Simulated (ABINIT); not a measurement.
Two runs on WS2 (Tungstenite).

```
W S
1.0
     3.15320    0.00000    0.00000
    -1.57660    2.73075    0.00000
     0.00000    0.00000   12.32300
W S
2 4
Cartesian
  0.0000 1.8205 3.0808
  1.5766 0.9103 9.2423
  0.0000 1.8205 7.6711
  1.5766 0.9103 1.5096
  0.0000 1.8205 10.8134
  1.5766 0.9103 4.6519
```

The cell and positions come from the Crystallography Open Database and are kept as given unless a step says otherwise. Spin-orbit coupling is left out unless a run names it.

The first (ABINIT, G0W0 on LDA, norm-conserving files, 3×3×1 mesh, 346 bands, screening to 179.6 eV, Godby-Needs plasmon pole) moved the gap on the mesh from 1.26 eV to 1.99 eV.

Question: What gap does the second give (ABINIT, evGW0 on LDA, norm-conserving files, 3×3×1 mesh, 346 bands, screening to 179.6 eV, Godby-Needs plasmon pole, carried to self-consistency)?

2.07 eV, that is +0.08 eV from the first. Updating the levels in G widens the gap a little.

A denser mesh or path gives a starting gap of 0.91 eV: the GW mesh misses a band edge, so its gaps are not the fundamental one.

The 3×3×1 mesh is coarse for this cell, which bears on the long-range parts of exchange and screening.

Wall times in the study that this comes from, which may hold more runs than are used here (ABINIT, LDA, WS2, 6 atoms, cutoff 29 Ha), on shared hosts:

| run | k-mesh | bands | screening cutoff | frequencies | hardware | runs | wall time |
| --- | --- | --- | --- | --- | --- | --- | --- |
| SCF | 6×6×2 | – | – | – | 4 MPI ranks of Arm Neoverse V1 | 1 | 37 s |
| states at fixed density | 3×3×1 | 380 | – | – | 3 MPI ranks of Arm Neoverse V1 | 1 | 2.5 min |
| screening | 3×3×1 | 346 | 6.6 Ha | plasmon pole | 4 MPI ranks of Arm Neoverse V1 | 1 | 83 s |
| G0W0 self-energy | 3×3×1 | 346 | 6.6 Ha | plasmon pole | 4 MPI ranks of Arm Neoverse V1 | 1 | 42 s |
| evGW0 self-energy, one cycle | 3×3×1 | 346 | 6.6 Ha | plasmon pole | 4 MPI ranks of Arm Neoverse V1 | 4 | 5.8 to 5.9 min each |

Each time is that of one step. Some steps read the files of earlier runs, which need not all be listed here.

[Paths, hosts, dates, memory and timing lines, banners, echoed tables and standing remarks are left out of the program output.]

[Logs are printed without paths, hosts, clocks, repeated set-up lines and the standing remarks that a program may print on its own settings, such as how far it seeks lower states.]

[Runs of the session that timed out or met a known fault of the program may be left out.]

[Hosts, paths, dates, database ids (printed as entryN), source tags and the programs' standing remarks are cut or masked in the printed files.]

[G0W0 gaps are taken among the corrected bands and points alone; a level outside them can change the order at an edge.]

[Where the unnamed code stands beside ABINIT at settings called matched, ABINIT's density can come from a denser mesh and the files from another edition; pairs whose starting gaps differed by over 0.03 eV were left out, so agreement reads better than it is.]
